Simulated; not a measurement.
# Sb_Si in SiO2 (P3_121), charge +1, part 2 of 2

Aim: the structure, spin and electronic states of Sb_Si in SiO2 (P3_121) with charge +1. The model is a cell of 72 host atoms with 1 Si taken out and 1 Sb put in.

Plane-wave PAW DFT, r2SCAN; relaxation and single points of a defect supercell at fixed charge in a uniform background.

So far: The starting structure; Relaxing the atoms, r2SCAN.

### Step 3. Single point on the relaxed structure

Level of this step: plane-wave PAW DFT, r2SCAN; single point of a charged defect supercell on the structure relaxed with r2SCAN; PAW set soft_1.

The relaxed structure is kept and the sampling changed to a 2×2×2 shifted mesh. This run also reports how far each state near the gap is spread.

The sampling is now a 2×2×2 shifted mesh.

Contents of qp1.point/input.yaml:

```yaml
crystal:
  checkpoint: "../qp1.relax.run"
  host: checkpoint
total_charge: 1
basis:
  ecutwfc: 500
  xc_grid: 2
hamiltonian:
  xc: r2scan
  pseudopotentials: { kind: paw, paw: { folder: soft_1 } }
kpoints:
  mp_grid: { grid: [2, 2, 2], shift: [0.5, 0.5, 0.5] }
scf:
  occupations: { method: fermi_dirac, width: 0.01 }
  max_iter: 100
output:
  forces: true
  eigenvalues: true
  charged_corrections:
    epsilon: [2.49, 2.49, 2.52]
    static_epsilon: [4.64, 4.64, 4.86]
    defect_position: [0.265514, 0.265514, 0.5]
  eigenstates: { localisation: true }
  populations: true
  band_densities: [{ bands: [v1, v1] }, { bands: [c1, c1] }]
  write_density: true
  write_potential: true
  volumetric_format: npy
checkpoint:
  read: "../qp1.relax.run"
  write: "../qp1.point.run"
  compress: false
  write_wavefunctions: false
  write_every: 100000
```

Launch:

```sh
$ dft run input.yaml --threads 4 --pin off --max-ram 15073MiB --backend cpu --events-out ev --progress --plain --runs-dir out
```

Numbers of over 12 decimals in the logs are rounded to 6 here.

The program printed:

```text
[...]
crystal.checkpoint: the structure is that of <dir>, a `relax` run, at its step 6: its result, under r2scan at a charge of 1 e; 72 atoms read, 0 with a starting moment; crystal.structure_sha256 for this input is
[...]
Crystal: 72 atoms, lattice volume = 908.797 Å³
Basis set: ecut = 500 eV, 23025 PW (Γ), exchange–correlation on 144×144×160 points (8 copies of the dense FFT grid, shifted against one another)
Bands: 269, of which v1, the nominal top of the filled ones, is band 197 counted from 1 (196 counted from 0)
Symmetry: 1 space group operations
[...]
k-points: 4 of 8 (time reversal used)
[...]
Stability of the state it starts from, as read at its close in the unpolarized treatment: not read negative (Ritz values of 1 − χ₀K, real part plus size of imaginary part, from 0.95 to 1.3, by its mixing steps under no symmetry)
[...]
SCF iter   4: F=-48580.901003 eV  HF=-48580.901003 eV  |F-HF|=2.74e-9  |Δ(HF+E_count)|=   2.42e-8  Δρ=2.61e-6  dr2=5.98e-8  dr2_τ=5.06e-9  ethr=2.54e-11  ⟨swp⟩=12.0  Hψ=8989  notcnv=0
SCF 1 converged in 4 iterations: F = -48580.901003 eV  dr2 = 5.98e-8
[...]
SCF converged after 4 iterations
Free energy (F): -48580.901003 eV
[...]
Internal energy: -48580.901003 eV  (E = F + TS)
E sigma→0 (E₀):  -48580.901003 eV
Fermi energy:    4.182400 eV
[...]
--- Forces (eV/Å), atoms counted from 1 ---
  atom   1  Si     0.00151995    -0.00483672     0.00315134
  atom   2  Si    -0.00321459    -0.00106621    -0.00586377
  [... 1 atom left out ...]
  atom   4  O      0.01532311     0.00671881     0.01141673
  [... 4 atoms left out ...]
  atom   9  O     -0.01361541    -0.00020776     0.00680613
  atom  10  Sb    -0.00141915    -0.01199070    -0.00178048
  [... 1 atom left out ...]
  atom  12  Si     0.00378057    -0.00330319     0.00789178
  [... 1 atom left out ...]
  atom  14  O      0.00723355    -0.00970716    -0.00530422
  [... 1 atom left out ...]
  atom  16  O     -0.00697151     0.01934232    -0.01130321
  [... 13 atoms left out ...]
  atom  30  Si    -0.00292091     0.00339320     0.00499992
  [... 1 atom left out ...]
  atom  32  O     -0.00265248    -0.00252554     0.00595965
  [... 5 atoms left out ...]
  atom  38  Si     0.00229081     0.00009100    -0.00373621
  [... 34 atoms left out ...]
  max |Σ_I F_I| component: 3.74e-4 eV/Å
[...]
F Makov-Payne    = n/a  (the rows are of the electrons' constant alone; dft place-levels tells what screens the charge)
[...]
--- Band table (eV) ---
[...]
[... further k-points left out ...]
--- Löwdin populations: 72 sites ---
  site symbol       q [e]
     0     Si      2.1923
     1     Si      2.2065
  [... 1 atom left out ...]
     3      O      6.7918
  [... 4 atoms left out ...]
     8      O      6.7943
     9     Sb     12.5190
  [... 1 atom left out ...]
    11     Si      2.2065
  [... 1 atom left out ...]
    13      O      6.7942
  [... 1 atom left out ...]
    15      O      6.7919
  [... 13 atoms left out ...]
    29     Si      2.2055
  [... 1 atom left out ...]
    31      O      6.7899
  [... 5 atoms left out ...]
    37     Si      2.2055
  [... 34 atoms left out ...]
  spilling = 0.013156 (of n_electrons = 394.000000)
--- Band densities, each state counted as filled ---
  window                                       electrons  max residual (eV)  cut levels
  bands: [v1, v1]                               2.000000             3.1e-9           0
  bands: [c1, c1]                               2.000000             1.8e-4           0
```

Elapsed: 1.8 min, on 4 threads of Arm Neoverse V1, shared host; peak memory 5.5 GiB; 7.1 min of CPU time.

Under r2SCAN at a 2×2×2 shifted mesh the largest force component on this structure is 0.02 eV/Å.

States next to the filling edge at the first k-point, on the run's own zero (eigenstates.tsv). The participation number counts the atoms that a state is spread over, of 72; bands count from 0.

```tsv
spin	band	energy (eV)	occupation	participation	largest share on	share
both	191	2.146	2.00	33.2	O72	0.07
both	192	2.199	2.00	27.4	O23	0.08
both	193	2.226	2.00	28.2	O41	0.08
both	194	2.260	2.00	28.9	O53	0.07
both	195	2.285	2.00	34.4	O63	0.07
both	196	2.303	2.00	24.6	O67	0.09
both	197	6.066	0.00	5.4	Sb10	0.34
both	198	9.711	0.00	11.1	Sb10	0.24
both	199	9.755	0.00	27.4	Sb10	0.13
both	200	10.031	0.00	10.2	Sb10	0.24
both	201	10.343	0.00	12.6	Sb10	0.23
```

Under r2SCAN at the first k-point of a 2×2×2 shifted mesh, the highest filled state is spread over 25 of 72 atoms, and the lowest empty one, 3.76 eV above it, is spread over 5 of 72 atoms.

Valence electrons by atom (Löwdin), nearest atoms first, with the excess over far atoms of the same element, which can also hold differences between inequivalent host sites (the log counts sites from 0):

```tsv
atom	distance from the centre (Å)	electrons	excess
Sb10	0.08	12.519	-
O16	1.81	6.792	0.006
O4	1.82	6.792	0.006
O14	1.90	6.794	0.008
O9	1.90	6.794	0.008
Si12	3.17	2.206	0.013
Si2	3.17	2.206	0.013
Si30	3.25	2.205	0.012
```

Smooth density of the highest filled band in the ac plane at fractional y = 0.266, through the centre, with atoms of Si and O and Sb within 0.45 Å of it.

Ten steps, logarithmic in the rise over the least value, from '0' (0.00 × 1e-2 Å⁻³) to '9' (4.85 × 1e-2 Å⁻³), each cell a mean:
```
3002321001378620022210124786
2024641001477510257642147985
0024542001343101479973025752
0011232100111001368863002221
0000111000000001124431000000
0000000000000013210000000000
1110000000000124320000000000
1110000000000123310001100000
0000000000000001100001211000
0000000000000000000001221000
0000000000000000000000110000
0000000000000000000000000121
1000000000012100000000001453
0000000000002100002210001442
0000000000000000025641000110
0000000000000000024531000000
0000000000000000001210000000
1210000000000001110000000000
2321000000000133210000000000
2210000000001233210001110001
0000000100000111100011210000
0000000000000000000001110000
0000000000011100000000000111
2000000000244310000000001344
```
Columns run along a (9.8 Å), rows up along c (10.8 Å). Atoms in or near the plane, at fractional coordinates: Si at (0.27, 0.00), Si at (0.99, 0.32), O at (0.46, 0.44), Sb at (0.27, 0.50), Si at (0.00, 0.83), O at (0.14, 0.89), O at (0.43, 0.94), Si at (0.77, 0.00), Si at (0.52, 0.33), O at (0.94, 0.44), Si at (0.77, 0.50), Si at (0.50, 0.83), O at (0.93, 0.94).

Smooth density of the lowest empty band in the ac plane at fractional y = 0.266, through the centre, with atoms of Si and O and Sb within 0.45 Å of it.

Ten even steps from '0' (-0.13 Å⁻³) to '9' (0.22 Å⁻³), each cell a mean:
```
3333333333333333333333333333
3333333333333333333333333333
3333333333333333333333333333
3333333333333333333333333333
3333333333333333333333333333
3333333333333333333333333333
3333333333333333333333333333
3333333333333333333333333333
3333333334333333333333333333
3334445555443333333333333333
3334587568643333333333333333
3334696016544333333333333333
3334464235489433333333333333
3333444575499444333333333333
3334554444344344333333333333
3333443333333343333333333333
3333333333333333333333333333
3333333333333333333333333333
3333333333333333333333333333
3333333333333333333333333333
3333333333333333333333333333
3333333333333333333333333333
3333333333333333333333333333
3333333333333333333333333333
```
Columns run along a (9.8 Å), rows up along c (10.8 Å). Atoms in or near the plane, at fractional coordinates: Si at (0.27, 0.00), Si at (0.99, 0.32), O at (0.46, 0.44), Sb at (0.27, 0.50), Si at (0.00, 0.83), O at (0.14, 0.89), O at (0.43, 0.94), Si at (0.77, 0.00), Si at (0.52, 0.33), O at (0.94, 0.44), Si at (0.77, 0.50), Si at (0.50, 0.83), O at (0.93, 0.94).

Electrostatic potential energy in the ac plane at fractional y = 0.266, through the centre, with atoms of Si and O and Sb within 0.45 Å of it. With pseudopotentials it is smooth inside the atoms' cores, unlike the true potential.

Values in eV, 13 rows by 16 columns, each cell a mean:
```
  4   6  -3 -18 -22 -16 -28 -18   4   6  -2 -18 -21 -17 -29 -20
-23 -14 -18  -9   5   6  -7 -21 -23 -13 -18  -9   5   6  -7 -21
-24 -15   5   9  10   9   4 -18 -24 -14   5   9  10   9   4 -18
  1   5   8  10  10   9   8   5   0   5   9  10  10  10   9   5
 10   9   8   6   5   6   8   9   9  10   9   9   8   9   9  10
 10   8   1 -17 -25 -15   3   9  10   9   6  -6 -17  -8   6  10
  8   7  -4 -30 -33 -29 -11 -10   6   8   3 -21 -18 -24 -15  -9
 -6   2  -4 -12 -18  -8 -12 -25 -10  -1  -6 -13 -10  -4 -21 -24
-27 -15  -4   3   7   7   4 -15 -27 -25  -4   1   8   8   1 -25
-17  -3   7  10  10   9   7  -3 -17  -9   5   9  10   9   5 -10
  7   8   9  10  10  10  10   9   6   7   9  10  10  10   9   8
 10  10   8   4   0   5   9  10  10  10   8   5   1   5   9  10
 10   9   3 -20 -20 -18   3   9  10   9   3 -20 -21 -17   3   8
```
Columns run along a (9.8 Å; values clipped at the 3rd and 97th percentile), rows up along c (10.8 Å). Atoms in or near the plane, at fractional coordinates: Si at (0.27, 0.00), Si at (0.99, 0.32), O at (0.46, 0.44), Sb at (0.27, 0.50), Si at (0.00, 0.83), O at (0.14, 0.89), O at (0.43, 0.94), Si at (0.77, 0.00), Si at (0.52, 0.33), O at (0.94, 0.44), Si at (0.77, 0.50), Si at (0.50, 0.83), O at (0.93, 0.94).

### Step 4. Outcome

| Item | Value |
| --- | --- |
| charge | +1 |
| total moment | none, the run has no spin polarisation |
| energy gained in the first finished relaxation of this state as set up | 8.53 eV, from the randomly displaced start |
| largest displacement from the ideal sites | 0.31 Å |
| neighbours of Sb10 | O 1.85, O 1.85, O 1.86, O 1.86, Si 3.21, Si 3.21, Si 3.23, Si 3.23 Å |
| move of Sb10 off its site | 0.07 Å |
| highest filled state at the first k-point | spread over 25 of 72 atoms |
| lowest empty state at the first k-point | 3.76 eV above it, spread over 5 of 72 atoms |

**Reading.** At charge +1 the cell relaxes by 8.53 eV from its start (a figure that depends in part on that start) in its first finished relaxation; after the last one (r2SCAN) atoms stand up to 0.31 Å from the ideal sites; at the first k-point the highest filled state is spread over 25 of 72 atoms and the lowest empty one lies 3.76 eV above it. The energy fell by 8.529 eV from the randomly displaced start; against the sites as typed, O14 ends farthest off, by 0.31 Å, once the mean shift is taken out. Keep in mind: r2SCAN makes the gap too small and tends to spread out bound carriers; spin–orbit coupling, which can matter with heavy atoms, is left out.

[Logs are printed without paths, hosts, clocks, repeated set-up lines and the standing remarks that a program may print on its own settings, such as how far it seeks lower states.]

[Hosts, paths, dates, database ids (printed as entryN), source tags and the programs' standing remarks are cut or masked in the printed files.]

[A defect's name tells the site on which it was built; relaxed atoms can leave that site.]

[For some hosts the program warned that the k-mesh of the response run may be too coarse for force constants and the static dielectric constant; such warnings are not shown here.]
